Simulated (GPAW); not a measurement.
**CrSe2 (2H monolayer): G0W0 with GPAW, start to end**

How does a plane-wave GW calculation on CrSe2 (2H monolayer) run from the first input to the gap?

Main program and level: GPAW 26.7.0; PBE and many-body steps on it, plane waves.

**Experimental background.**

- Gap 0.93 eV: quasiparticle gap from STS of second-layer CrSe2 on MoSe2; scanning tunneling spectroscopy; monolayer (second-layer CrSe2 on first-layer MoSe2, vertical heterostructure) on MoSe2 monolayer on HOPG (“Phase-selective in-plane heteroepitaxial growth of H-phase CrSe2”, 2024, pmc:10897461).

## 1. Set-up

The cell holds 3 atoms: 1 Cr and 2 Se. Its edges and angles: a = 3.411 Å, b = 3.411 Å, c = 14.300 Å, α = 90.0°, β = 90.0°, γ = 120.0°. Vacuum lies along c.

The start is a generated structure, not a measured one.

## 2. Relaxation

This step: GPAW 26.7.0; DFT, PBE, plane waves, PAW.

A relaxation at this level of theory: leftover forces would pass straight into the levels.

run.py

```python
import json
import numpy as np
from gpaw.mpi import world
from ase import Atoms
from ase.constraints import FixSymmetry
from ase.filters import FrechetCellFilter
from ase.optimize import BFGS
from gpaw import GPAW, PW, FermiDirac

atoms = Atoms(['Cr', 'Se', 'Se'],
    cell=[[3.4107031100, 0.0000000000, 0.0000000000],
      [-1.7053515550, 2.9537555380, 0.0000000000],
      [0.0000000000, 0.0000000000, 14.3000000000]],
    scaled_positions=[[0.3333333333, 0.6666666667, 0.5000000000],
      [0.6666666667, 0.3333333333, 0.6164382979],
      [0.6666666667, 0.3333333333, 0.3835617021]],
    pbc=(True, True, False))
atoms.set_constraint(FixSymmetry(atoms))
atoms.calc = GPAW(mode=PW(550),
    xc='PBE',
    kpts={'size': (9, 9, 1), 'gamma': True},
    occupations=FermiDirac(0.02),
    convergence={'density': 1e-5},
    txt='relax.txt')
steps = []
opt = BFGS(FrechetCellFilter(atoms, mask=[1, 1, 0, 0, 0, 1]), logfile='bfgs.log')
opt.attach(lambda: steps.append([atoms.get_potential_energy(), atoms.cell[:], atoms.positions.copy(), atoms.get_forces()]))
converged = opt.run(fmax=0.03, steps=50)
res = {'converged': bool(converged), 'steps': steps, 'cell': atoms.cell[:], 'frac': atoms.get_scaled_positions()}

if world.rank == 0:
    with open('result.json', 'w') as f:
        json.dump(res, f, default=lambda x: x.tolist())
```

Started as:

```
> mpirun -n 4 gpaw python run.py
```

Numbers of over 12 decimals in the logs are rounded to 6 here.

Output:

```text
Step     Time          Energy          fmax
BFGS:    0       -17.316718        1.691302
BFGS:    1       -17.467641        1.480417
BFGS:    2       -17.742633        1.121973
[...]
BFGS:    7       -17.815121        0.064950
BFGS:    8       -17.815442        0.009506
```

Run time: 52 s. Hardware: 4 MPI ranks of Arm Neoverse V1, shared host; peak memory 0.92 GiB.

Relaxation path:

| step | energy less that of the first step (eV) | largest force (eV/Å) |
| --- | --- | --- |
| 1 | 0.0000 | 1.6913 |
| 2 | -0.1509 | 1.4039 |
| 3 | -0.4259 | 1.1220 |
| 4 | -0.4775 | 0.0936 |
| 5 | -0.4831 | 0.2063 |
| 6 | -0.4903 | 0.2724 |
| 7 | -0.4959 | 0.2039 |
| 8 | -0.4984 | 0.0649 |
| 9 | -0.4987 | 0.0067 |

The atoms that moved most (Å):

| atom | dx | dy | dz | length |
| --- | --- | --- | --- | --- |
| Se3 | 0.000 | 0.000 | 0.092 | 0.092 |
| Se2 | 0.000 | 0.000 | -0.092 | 0.092 |

Final coordinates:

```xyz
3
Lattice="3.2103 0.0000 0.0000 -1.6051 2.7802 0.0000 0.0000 0.0000 14.3000" Properties=species:S:1:pos:R:3
Cr    0.0000    1.8535    7.1500
Se    1.6051    0.9267    8.7229
Se    1.6051    0.9267    5.5771
```

## 3. Ground state

The ground-state density comes first.

run.py

```python
import json
import numpy as np
from gpaw.mpi import world
from ase import Atoms
from gpaw import GPAW, PW, FermiDirac

atoms = Atoms(['Cr', 'Se', 'Se'],
    cell=[[3.2102726386, 0.0000000000, 0.0000000000],
      [-1.6051363193, 2.7801776581, 0.0000000000],
      [0.0000000000, 0.0000000000, 14.3000000000]],
    scaled_positions=[[0.3333333333, 0.6666666667, 0.5000000000],
      [0.6666666667, 0.3333333333, 0.6099937607],
      [0.6666666667, 0.3333333333, 0.3900062393]],
    pbc=(True, True, False))
calc = GPAW(mode=PW(450),
    xc='PBE',
    kpts={'size': (12, 12, 1), 'gamma': True},
    occupations=FermiDirac(0.001),
    nbands=-7,
    convergence={'density': 1e-6, 'bands': -3},
    maxiter=100,
    txt='gs.txt')
atoms.calc = calc
res = {'energy': atoms.get_potential_energy()}
kpts = calc.get_ibz_k_points()
res['kpts'] = kpts
res['eigenvalues'] = [calc.get_eigenvalues(kpt=k) for k in range(len(kpts))]
res['n_electrons'] = calc.get_number_of_electrons()
calc.write('gs.gpw')

if world.rank == 0:
    with open('result.json', 'w') as f:
        json.dump(res, f, default=lambda x: x.tolist())
```

Started as:

```
> mpirun -n 4 gpaw python run.py
```

Output:

```text
__  _  _
 | _ |_)|_||  |
 |__||  | ||/\| - 26.7.0

Input parameters:
  mode=PW(ecut=450.000000),
  convergence={'density': 1e-06, 'bands': -3},
  kpts=MonkhorstPack(size=(12, 12, 1), gamma=True),
  maxiter=100,
  nbands=-7,
  occupations=Occupations(name='fermi-dirac', width=0.001, fixmagmom=False),
  xc=XC(name='PBE')
  [... matrices ...]
Diagonalizing LCAO Hamiltonian
Converting LCAO to pw mode

           Se

        Cr

           Se

Atoms  # Å, Bohr magnetons
|   | symbol |         x |        y |        z |    initial magnetic moments |
| 0 |     Cr | -0.000000 | 1.853452 | 7.150000 | ( 0.0000,  0.0000,  0.0000) |
| 1 |     Se |  1.605136 | 0.926726 | 8.722911 | ( 0.0000,  0.0000,  0.0000) |
| 2 |     Se |  1.605136 | 0.926726 | 5.577089 | ( 0.0000,  0.0000,  0.0000) |

Unit cell  # Å
| periodic |         x |        y |         z |   lengths |     angles |
|      yes |  3.210273 | 0.000000 |  0.000000 |  3.210273 |  90.000000 |
|      yes | -1.605136 | 2.780178 |  0.000000 |  3.210273 |  90.000000 |
|       no |  0.000000 | 0.000000 | 14.300000 | 14.300000 | 120.000000 |

Number of symmetries: 12
Symmetry operations  # r_c * U_cc + t_c -> r_c
|    | kind |            matrix            |
|  0 |  σ   |  1, 1, 0,  0,-1, 0,  0, 0, 1 |
|  1 |  C2  |  1, 1, 0,  0,-1, 0,  0, 0,-1 |
|  2 |  E   |  1, 0, 0,  0, 1, 0,  0, 0, 1 |
|  3 |  σ   |  1, 0, 0,  0, 1, 0,  0, 0,-1 |
|  4 |  C3  |  0, 1, 0, -1,-1, 0,  0, 0, 1 |
|  5 |  S3  |  0, 1, 0, -1,-1, 0,  0, 0,-1 |
|  6 |  σ   |  0,-1, 0, -1, 0, 0,  0, 0, 1 |
|  7 |  C2  |  0,-1, 0, -1, 0, 0,  0, 0,-1 |
|  8 |  σ   | -1, 0, 0,  1, 1, 0,  0, 0, 1 |
|  9 |  C2  | -1, 0, 0,  1, 1, 0,  0, 0,-1 |
| 10 |  C3  | -1,-1, 0,  1, 0, 0,  0, 0, 1 |
| 11 |  S3  | -1,-1, 0,  1, 0, 0,  0, 0,-1 |

BZ-sampling:
  Number of BZ points: 144
  Number of IBZ points: 19

  Monkhorst-Pack size: [12, 12, 1]
  Monkhorst-Pack shift: [0.041667, 0.041667, 0.0]

K-points  # in reciprocal-cell coordinates
|     |                                coordinates |     weight |
|   0 | ( -0.00000000,  -0.00000000,   0.00000000) | 0.00694444 |
|   1 | (  0.08333333,  -0.00000000,   0.00000000) | 0.04166667 |
|   2 | (  0.16666667,  -0.08333333,   0.00000000) | 0.04166667 |
|   3 | (  0.16666667,  -0.00000000,   0.00000000) | 0.04166667 |
|   4 | (  0.25000000,  -0.08333333,   0.00000000) | 0.08333333 |
|   5 | (  0.25000000,  -0.00000000,   0.00000000) | 0.04166667 |
|   6 | (  0.33333333,  -0.16666667,   0.00000000) | 0.04166667 |
|   7 | (  0.33333333,  -0.08333333,   0.00000000) | 0.08333333 |
|   8 | (  0.33333333,  -0.00000000,   0.00000000) | 0.04166667 |
|   9 | (  0.33333333,   0.33333333,   0.00000000) | 0.01388889 |
| ... |                                            |            |
|  18 | (  0.50000000,   0.50000000,   0.00000000) | 0.02083333 |

Plane wave coefficients: 2821
Cutoff: 450.000000 eV

Spin-components: 1 (collinear spins)
Bands:           16
Projectors:      16
Spin-degeneracy: 2
Datatype:        complex128

  Storage: CPU
  Wave functions: 13_721_344 bytes (3_430_336 per core)
  Projectors: 19_724_432 bytes (4_931_108 per core)
  [... matrices ...]
Parallelization:
  kpt:    4
  domain: 1
  band:   1

Density:
  Valence electrons: 18.0
  Components: 1
  Grid points: [16 16 70]
  Charge: 0.0  # |e|

Potential:
  Grid points: [16 16 70]

species:
  Cr:
    name:    Chromium
    Z:       24.0
    valence: 6
    core:    18
    charge:  0.0  # [|e|]
    compensation charges:
      type: gauss
      rc: 0.35  # [Å]
      lmax: 2
    cutoffs:
      filter: 2.14  # [Å]
      core: 3.04  # [Å]
    projectors
    | kind |    occ | energy [eV] | rcut [Å] |
    |   4s |  1.000 |      -4.007 |    1.164 |
    |   4p |  0.000 |      -0.989 |    1.217 |
    |   3d |  5.000 |      -2.913 |    1.111 |
    |    s |        |      23.205 |    1.164 |
    |    p |        |      26.223 |    1.217 |
    |    d |        |      24.299 |    1.111 |

    Using partial waves for Cr as LCAO basis

  Se:
    name:    Selenium
    Z:       34.0
    valence: 6
    core:    28
    charge:  0.0  # [|e|]
    compensation charges:
      type: gauss
      rc: 0.27  # [Å]
      lmax: 2
    cutoffs:
      filter: 1.77  # [Å]
      core: 2.67  # [Å]
    projectors
    | kind |    occ | energy [eV] | rcut [Å] |
    |   4s |  2.000 |     -17.277 |    0.847 |
    |   4p |  4.000 |      -6.512 |    1.005 |
    |    s |        |       9.935 |    0.847 |
    |    p |        |      20.699 |    1.005 |
    |    d |        |       0.000 |    0.847 |

    Using partial waves for Se as LCAO basis

Reference energy: -160789.441711  # eV

eigensolver:
  PPCG
  Converge bands: -3
  niter=2

density mixing:
  MSR1-Mixer
  Pratt-step length: 0.05
  Maximum mixing coefficient: 0.75
  Old densities: 10
  SVD Regularization: 0.005
  Good broyden scale: 1.0
  Trust region scale: 1.0
  Backstep threshold: 4.0
  History deletion threshold: 6.0
  Fourier metric: weight=20.0, sigma=0.015

occupation numbers:
  Fermi-Dirac:
    width: 0.0010  # eV

poisson solver:
  ecut: 3600.000000  # eV

xc functional:
  name: PBE with 2 nearest neighbor stencil

Initialization done in: 0.940 s

convergence criteria:
- Maximum integral of absolute [dens]ity change: 1e-06 electrons / valence electron
- Maximum [total energy] change in last 3 cyles: 0.0005 eV / valence electron
- Maximum integral of absolute [eigenst]ate change: 4e-08 eV^2 / valence electron
maximum number of iterations: 100

SCF iterations
|iter     |     time |      energy | eigst |  dens |
|iter:   1|  |  -20.590035 | +0.67 |       |
|iter:   2|  |  -19.045135 | -0.68 | -0.71 |
|iter:   3|  |  -17.966404 | -0.63 | -0.86 |
|iter:   4|  |  -17.903233 | -1.05 | -1.22 |
|iter:   5|  |  -17.810928 | -1.46 | -1.29 |
|iter:   6|  |  -17.806193 | -2.15 | -1.69 |
|iter:   7|  |  -17.801306 | -2.84 | -1.97 |
|iter:   8|  |  -17.801446c| -3.98 | -2.97 |
|iter:   9|  |  -17.801481c| -4.53 | -3.38 |
|iter:  10|  |  -17.801488c| -5.01 | -3.53 |
|iter:  11|  |  -17.801490c| -5.49 | -3.97 |
|iter:  12|  |  -17.801491c| -6.00 | -4.17 |
|iter:  13|  |  -17.801491c| -6.50 | -5.05 |
|iter:  14|  |  -17.801491c| -6.99 | -5.37 |
|iter:  15|  |  -17.801491c| -7.28 | -5.55 |
|iter:  16|  |  -17.801491c| -7.47c| -5.94 |
|iter:  17|  |  -17.801491c| -7.91c| -6.11c|

Converged in 17 steps
SCF loop duration: 5.466 s (0.322 s/step)
Energy contributions relative to reference atoms: (reference = -160789.441711)
  [... matrices ...]
Energy contributions:
  Kinetic:          -1.603950
  Coulomb:          -3.975666
  Zero:              0.123526
  External:          0.000000
  Xc:              -12.345401
  Entropy:          -0.000000
  Spinorbit:         0.000000
  ----------------------------
  Free energy:     -17.801491
  Extrapolated:    -17.801491

dipole moment: (2.704995, -1.561682, 0.000183)  # |e|*Ang

Fermi level: 0.601
Eigenvalues  # (at kpt = [-0.000, -0.000, 0.000])
| band index |      eig [eV] | occ [0-2] |
|          0 |       -14.386 |     2.000 |
|          1 |       -13.344 |     2.000 |
|          2 |        -5.149 |     2.000 |
|          3 |        -1.585 |     2.000 |
|          4 |        -1.343 |     2.000 |
|          5 |        -1.343 |     2.000 |
|          6 |        -0.593 |     2.000 |
|          7 |        -0.593 |     2.000 |
|          8 |         0.072 |     2.000 |
|          9 |         3.084 |     0.000 |
|         10 |         3.084 |     0.000 |
|         11 |         3.206 |     0.000 |
|         12 |         3.206 |     0.000 |
|         13 |         4.698 |     0.000 |
|         14 |         5.596 |     0.000 |
|         15 |         6.633 |     0.000 |

Gap: 0.741 eV
Transition (v -> c):
  (s=0, k=9, n=8, [0.33, 0.33, 0.00]) -> (s=0, k=9, n=9, [0.33, 0.33, 0.00])
No difference between direct/indirect transitions
vacuum-level: 5.537  # V
# Writing to gs.gpw (mode='')
  [... matrices ...]
```

Run time: 8.2 s. Hardware: 4 MPI ranks; peak memory 0.68 GiB.

Numbers from this step:

| Item | Value |
| --- | --- |
| total energy | -17.80 eV |
| gap | 0.7412 eV |
| k of the valence top | 0.3333, 0.3333, 0 |
| k of the conduction bottom | 0.3333, 0.3333, 0 |
| least direct gap | 0.7412 eV |

The gap is direct, at (0.333, 0.333, 0.000).

## 4. Empty states on the mesh, 12×12×1 mesh, 217 bands

The sums over transitions need many empty states on a uniform mesh; this step solves for them.

run.py

```python
import json
import numpy as np
from gpaw.mpi import world
from gpaw import GPAW

calc = GPAW('gs.gpw').fixed_density(kpts={'size': (12, 12, 1), 'gamma': True},
    parallel={'domain': 1, 'band': 1},
    txt='nscf.txt')
calc.diagonalize_full_hamiltonian(nbands=217)
calc.write('full.gpw', mode='all')
res = {}
kpts = calc.get_ibz_k_points()
res['kpts'] = kpts
res['eigenvalues'] = [calc.get_eigenvalues(kpt=k) for k in range(len(kpts))]
res['n_electrons'] = calc.get_number_of_electrons()

if world.rank == 0:
    with open('result.json', 'w') as f:
        json.dump(res, f, default=lambda x: x.tolist())
```

Started as:

```
> mpirun -n 4 gpaw python run.py
```

Output:

```text
Diagonalizing LCAO Hamiltonian
Converting LCAO to pw mode
convergence criteria:
- Maximum integral of absolute [eigenst]ate change: 4e-08 eV^2 / valence electron
maximum number of iterations: 100

SCF iterations
|iter     |     time |      energy | eigst |  dens |
|iter:   1|  |             | +0.26 |       |
|iter:   2|  |             | -1.52 |       |
|iter:   3|  |             | -2.39 |       |
[...]
|iter:  14|  |             | -7.07 |       |
|iter:  15|  |             | -7.23 |       |
|iter:  16|  |             | -7.45c|       |
SCF steps: 16
  __  _  _
 | _ |_)|_||  |
 |__||  | ||/\| - 26.7.0

Input parameters:
  mode=PW(ecut=450.000000),
  convergence={'density': 1e-06, 'bands': -3},
  gpts=array([16, 16, 70]),
  kpts=MonkhorstPack(size=(12, 12, 1), gamma=True),
  maxiter=100,
  nbands=16,
  occupations=Occupations(name='fermi-dirac', width=0.001, fixmagmom=False),
  parallel={'domain': 1, 'band': 1},
  xc=XC(name='PBE')
Matrix size: 2821x2821
# Writing to full.gpw (mode='all')
  [... matrices ...]

timing:  # [seconds]
  Total: 93.433  # ━━━━━━━━━━━━━━━━━━━━━━━━━━━━━━━━━━━━━━━━━━━━━━━━━━━━━━━━━━
```

Elapsed: 100 s, on 4 MPI ranks; peak memory 3.3 GiB; 6.7 min of CPU time.

This step gave:

```
gap                                                           : 0.7412 eV
k of the valence top                                          : 0.3333, 0.3333, 0
k of the conduction bottom                                    : 0.3333, 0.3333, 0
least direct gap                                              : 0.7412 eV
k points computed                                             : 19
lowest point of the top converged band, above the valence top : 75.6645 eV
```

On this mesh the gap is 0.741 eV.

(Part 1 of 2 ends here.)

[Paths, hosts, dates, memory and timing lines, banners, echoed tables and standing remarks are left out of the program output.]

[Logs are printed without paths, hosts, clocks, repeated set-up lines and the standing remarks that a program may print on its own settings, such as how far it seeks lower states.]

[Runs of the session that timed out or met a known fault of the program may be left out.]

[Hosts, paths, dates, database ids (printed as entryN), source tags and the programs' standing remarks are cut or masked in the printed files.]
